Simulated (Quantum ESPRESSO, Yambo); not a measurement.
# A GW chain in Yambo: PbI2 (P-3m1), part 2 of 3

Aim: the G0W0 gap of PbI2 (P-3m1) on PBE, step by step.

Quantum ESPRESSO 7.5 and Yambo 5.3.0; PBE and many-body steps on it, plane waves. Known limits of the many-body steps: not at the basis limit; no spin-orbit coupling; coarse k mesh.

So far. Step 2 (Ground state): The gap is direct, at (0.000, 0.000, -0.500). Step 3 (Bands along the symmetry lines): The gap is 2.224 eV, as in the run before at this level.

### Step 4. Empty states on the mesh, 3×3×2 mesh, 220 bands

Level of this step: DFT, PBE, plane waves, norm-conserving pseudopotentials (Quantum ESPRESSO).

The sums over transitions need many empty states on a uniform mesh; this step solves for them.

File pw.in:

```
&control
  calculation = 'nscf'
  prefix = 'x'
  outdir = 'o'
  pseudo_dir = 'pseudo'
/
&system
  ibrav = 0
  nat = 3
  ntyp = 2
  ecutwfc = 76.0
  nbnd = 220
  force_symmorphic = .true.
/
&electrons
  conv_thr = 1e-9
  electron_maxstep = 80
  diago_full_acc = .true.
  diago_thr_init = 5e-6
/
ATOMIC_SPECIES
  Pb 207.2 Pb.upf
  I 126.9 I.upf
CELL_PARAMETERS angstrom
  4.5550000000 0.0000000000 0.0000000000
  -2.2775000000 3.9447457142 0.0000000000
  0.0000000000 0.0000000000 6.9770000000
ATOMIC_POSITIONS crystal
  Pb 0.0000000000 0.0000000000 0.0000000000
  I 0.3333333333 0.6666666667 0.2650000000
  I 0.6666666667 0.3333333333 0.7350000000
K_POINTS automatic
  3 3 2 0 0 0
```

Command:

```bash
OMP_NUM_THREADS=1 mpirun -n 4 pw.x -nk 4 -in pw.in > pw.out
```

What it wrote:

```text
[banner, memory and clock lines left out]
Program PWSCF v.7.5 starts

     Atomic positions and unit cell read from directory:
     o/x.save/

     Message from routine setup:
     using ibrav=0 with symmetry is DISCOURAGED, use correct ibrav instead

     G-vector sticks info

     bravais-lattice index     =            0
     lattice parameter (alat)  =       8.6077  a.u.
     unit-cell volume          =     846.0046 (a.u.)^3
     number of atoms/cell      =            3
     number of atomic types    =            2
     number of electrons       =        72.00
     number of Kohn-Sham states=          220
     kinetic-energy cutoff     =      76.0000  Ry
     charge density cutoff     =     304.0000  Ry
     Exchange-correlation= PBE
                           (   1   4   3   4   0   0   0)

     celldm(1)=   8.607702  celldm(2)=   0.000000  celldm(3)=   0.000000
     celldm(4)=   0.000000  celldm(5)=   0.000000  celldm(6)=   0.000000

     crystal axes: (cart. coord. in units of alat)
               a(1) = (   1.000000   0.000000   0.000000 )
               a(2) = (  -0.500000   0.866025   0.000000 )
               a(3) = (   0.000000   0.000000   1.531723 )

     reciprocal axes: (cart. coord. in units 2 pi/alat)
               b(1) = (  1.000000  0.577350 -0.000000 )
               b(2) = (  0.000000  1.154701  0.000000 )
               b(3) = (  0.000000 -0.000000  0.652859 )
     Pseudo is Norm-conserving + core correction, Zval = 22.0
     Generated using ONCVPSP code by D. R. Hamann
     Using radial grid of 1692 points,  7 beta functions with:
     Pseudo is Norm-conserving + core correction, Zval = 25.0
     Generated using ONCVPSP code by D. R. Hamann
     Using radial grid of 1188 points,  8 beta functions with:
     Pb               22.00   207.20000     Pb( 1.00)
     I                25.00   126.90000     I ( 1.00)

     12 Sym. Ops., with inversion, found

   Cartesian axes

     site n.     atom                  positions (alat units)
         1        Pb     tau(   1) = (   0.0000000   0.0000000   0.0000000  )
         2        I      tau(   2) = (  -0.0000000   0.5773503   0.4059067  )
         3        I      tau(   3) = (   0.5000000   0.2886751   1.1258167  )

     number of k points=     6
                       cart. coord. in units 2pi/alat
        k(    1) = (   0.0000000   0.0000000   0.0000000), wk =   0.1111111
        k(    2) = (   0.0000000   0.0000000  -0.3264297), wk =   0.1111111
        k(    3) = (   0.0000000   0.3849002   0.0000000), wk =   0.6666667
        k(    4) = (   0.0000000   0.3849002  -0.3264297), wk =   0.6666667
        k(    5) = (   0.3333333   0.5773503   0.0000000), wk =   0.2222222
        k(    6) = (   0.3333333   0.5773503  -0.3264297), wk =   0.2222222

     Dense  grid:    75703 G-vectors     FFT dimensions: (  48,  48,  75)

     The potential is recalculated from file :
     o/x.save/charge-density

     Starting wfcs are   39 randomized atomic wfcs +  181 random wfcs

     Band Structure Calculation

     End of band structure calculation

          k = 0.0000 0.0000 0.0000 (  9463 PWs)   bands (ev):

  -168.0786-168.0785-132.5121-114.9381-114.9380-114.9363-114.9363-114.9362
  -114.9362 -74.2017 -74.1993 -74.1993 -37.3416 -37.3416 -37.3338 -37.3299
   -37.3299 -37.3241 -37.3241 -37.3240 -37.3240 -37.3223  -9.6075  -9.6075
    -9.5930  -9.5851  -9.5851  -5.7207  -4.9765  -0.3858   5.3592   5.4891
[...]
[... 16 further rows ...]
[...]
73.9217  73.9217  74.4956  74.5319

          k = 0.0000 0.0000-0.3264 (  9468 PWs)   bands (ev):

  -168.0786-168.0785-132.5121-114.9381-114.9380-114.9363-114.9363-114.9362
[...]
[... 16 further rows ...]
[...]
73.9301  73.9301  74.7479  74.7686

          k = 0.0000 0.3849 0.0000 (  9457 PWs)   bands (ev):

  -168.0785-168.0785-132.5121-114.9381-114.9380-114.9363-114.9362-114.9362
[...]
29.2808  29.4174  29.4352  29.9877  30.5339  30.7154  30.8753  31.9402
     [... 16 further rows ...]
    71.6151  71.6976  71.8614  72.1528  72.6627  72.7501  72.8052  72.9592
    73.4073  73.6173  74.0528  74.2945

          k = 0.0000 0.3849-0.3264 (  9472 PWs)   bands (ev):

     [... further k-points ...]

     highest occupied, lowest unoccupied level (ev):     6.5136    8.7378

     XML data file, pseudopotentials, collected wavefunctions
```

Elapsed: 50 s, on 4 MPI ranks of Arm Neoverse V2, shared host; peak memory 0.95 GiB; 3.4 min of CPU time.

This step gave:

- gap: 2.224 eV
- k of the valence top: 0, 0, -0.5
- k of the conduction bottom: 0, 0, -0.5
- least direct gap: 2.224 eV
- k points computed: 6
- lowest point of the top converged band, above the valence top: 67.0337 eV

On this mesh the gap is 2.224 eV.

### Step 5. Conversion and set-up

This step: Yambo 5.3.0; conversion and set-up on PBE, plane waves, norm-conserving pseudopotentials.

The states are converted to the many-body program's format and the q mesh is built.

Command:

```bash
(cd o/x.save; p2y > p2y.log; mv SAVE ../..); yambo > setup.log
```

What it wrote:

```text
 Yambo, version 5.3.0

 [02] CORE Variables Setup
 =========================

  [02.01] Unit cells
  ==================

  Cell kind             :  HCP
  Atoms in the cell     :  Pb  I
  number of Pb atoms    :  1
  number of I  atoms    :  2

  List of atomic masses
  Mass of Pb    :  207.2000
  Mass of I     :  126.9000

  List of atomic coordinates    : [cc]
  Pb1       :  0.000000  0.000000  0.000000  order 1
  I1       : -0.43039E-09   4.9697       3.4939      order 2
  I2       :  4.303851  2.484830  9.690695  order 3

  Alat factors          :   8.60770   7.45449  13.18462 [a.u.]
  Direct lattice volume :  846.0046 [a.u.]
  Direct lattice vectors:  A[ 1 ]  A[ 2 ]  A[ 3 ]
   A[ 1 ]:  1.000000  0.000000  0.000000  [iru]
   8.607702  0.000000  0.000000  [cc]
   A[ 2 ]: -0.500000  1.000000  0.000000  [iru]
  -4.303851  7.454489  0.000000  [cc]
   A[ 3 ]:  0.000000  0.000000  1.000000  [iru]
    0.00000   0.00000  13.18462  [cc]

  Recip. lattice volume :  0.293202 [a.u.]
  Recip. lattice vectors:  B[ 1 ]  B[ 2 ]  B[ 3 ]
   B[ 1 ]:  1.000000  0.500000  0.000000  [iku]
   0.729949  0.421436 -0.000000  [cc]
   B[ 2 ]:  0.000000  1.000000  0.000000  [iku]
   0.000000  0.842873  0.000000  [cc]
   B[ 3 ]:  0.000000  0.000000  1.000000  [iku]
   0.000000 -0.000000  0.476554  [cc]

  [02.02] Symmetries
  ==================

  Inversion symmetry    : yes
  Spatial inversion     : yes
  Inversion index       :   7
  K-space Time-reversal : no
  Magnetic symmetries   : no
  Group table correct   : yes
  Symmetries units      :  [cc]

   [S  1]:   1.0000       0.0000       0.0000      0.80130E-17   1.0000       0.0000       0.0000       0.0000       1.0000
   [S  2]:   1.0000       0.0000       0.0000      0.80130E-17  -1.0000       0.0000       0.0000       0.0000      -1.0000
   [S  3]: -0.500000  0.866025  0.000000 -0.866025 -0.500000  0.000000  0.000000  0.000000  1.000000
[...]
[S 11]:  0.500000  0.866025  0.000000  0.866025 -0.500000  0.000000  0.000000  0.000000  1.000000
   [S 12]:  0.500000 -0.866025  0.000000 -0.866025 -0.500000  0.000000  0.000000  0.000000  1.000000

  [02.03] Reciprocal space
  ========================

  nG shells         :   3342
  nG charge         :   75703
  nG WFs            :  11281
  nC WFs            :   9492
  G-vecs. in first 80 shells:  [ Number ]
     1    3    9   11   23   35   37   43   55
    67   73   85   97   99  111  123  135  147
   159  183  185  197  221  233  239  251  263
[...]
953   965   977  1001  1013  1037  1049  1073
  ...
  Shell energy in first 80 shells:  [ mHa ]
[...]
6434.65      6574.39      6629.70      6705.44      6749.13      6862.68      6984.91      7101.40      7203.33
    7267.32      7284.82      7456.62      7459.56      7500.31      7573.11      7622.54      7771.09      7913.77
[...]
K_min[ 3 ] :  0.333333 -0.333333  0.000000 [rlu]
  Grid dimensions      :  2  3  3
  K lattice UC volume  :  0.016289 [a.u.]

  IBZ K-points                                      :   6
  BZ  K-points                                      :  18

  K/Q-points units:
  rlu = crystal or reduced units; cc = cartesian coordinates; iku = interal k-units

  K [1]          [rlu]:  0.000000  0.000000  0.000000
         WF components:   9463
  K [2]          [rlu]:  0.000000  0.000000 -0.500000
         WF components:   9468
  K [3]          [rlu]:  0.000000  0.333333  0.000000
         WF components:   9457
  K [4]          [rlu]:  0.000000  0.333333 -0.500000
         WF components:   9472
  K [5]          [rlu]:  0.333333  0.333333  0.000000
         WF components:   9492
  K [6]          [rlu]:  0.333333  0.333333 -0.500000
         WF components:   9432

  [02.05] Energies & Occupations
  ==============================

  [X] === General ===
  [X] Electronic Temperature                        :  0.000000  0.000000 [eV K]
  [X] Bosonic    Temperature                        :  0.000000  0.000000 [eV K]
  [X] Finite Temperature mode                       : no
  [X] El. density                                   :  0.57432E+24 [cm-3]
  [X] Fermi Level                                   :  6.513593 [eV]

  [X] === Gaps and Widths ===
  [X] Conduction Band Min                           :  2.224238 [eV]
  [X] Valence Band Max                              :  0.000000 [eV]
  [X] Filled Bands                                  :   36
  [X] Empty Bands                                   :   37  220
  [X] Direct Gap                                    :  2.224238 [eV]
  [X] Direct Gap localized at k                     :  2
  [X] Indirect Gap                                  :  2.224238 [eV]
  [X] Indirect Gap between kpts                     :  2  2
  [X] Last valence band width                       :  0.712470 [eV]
  [X] 1st conduction band width                     :  2.091030 [eV]

  E @ K [1]:  [eV]
  -174.5921 -174.5921 -139.0257 -121.4517 -121.4516 -121.4498 -121.4498 -121.4498
[...]
occ @ K [1]
[...]
E @ K [2]:  [eV]
[...]
occ @ K [2]
[...]
E @ K [3]:  [eV]
[...]
occ @ K [3]
[...]
E @ K [4]:  [eV]
[...]
occ @ K [4]
[...]
E @ K [5]:  [eV]
[...]
occ @ K [5]
[...]
E @ K [6]:  [eV]
[...]
occ @ K [6]
[...]
0.000000  0.000000  0.000000  0.000000  0.000000  0.000000  0.000000  0.000000
   0.000000  0.000000  0.000000  0.000000  0.000000  0.000000  0.000000  0.000000

 [03] Transferred momenta grid and indexing
 ==========================================

 IBZ Q-points                                      :   6
 BZ  Q-points                                      :  18

 K/Q-points units:
 rlu = crystal or reduced units; cc = cartesian coordinates; iku = interal k-units

 Q [1]          [rlu]:  0.000000  0.000000  0.000000
 Q [2]          [rlu]:  0.000000  0.000000 -0.500000
 Q [3]          [rlu]:  0.30842E-17  0.33333       0.0000
 Q [4]          [rlu]:  0.30842E-17  0.33333     -0.50000
 Q [5]          [rlu]:  0.333333  0.333333  0.000000
 Q [6]          [rlu]:  0.333333  0.333333 -0.500000

  [03.01] X indexes
  =================

   [03.01.01] Sigma indexes
   ========================

 [06] Game Over & Game summary
```

(Part 2 of 3 ends here.)

[Paths, hosts, dates, memory and timing lines, banners, echoed tables and standing remarks are left out of the program output.]

[Logs are printed without paths, hosts, clocks, repeated set-up lines and the standing remarks that a program may print on its own settings, such as how far it seeks lower states.]

[Runs of the session that timed out or met a known fault of the program may be left out.]

[Hosts, paths, dates, database ids (printed as entryN), source tags and the programs' standing remarks are cut or masked in the printed files.]
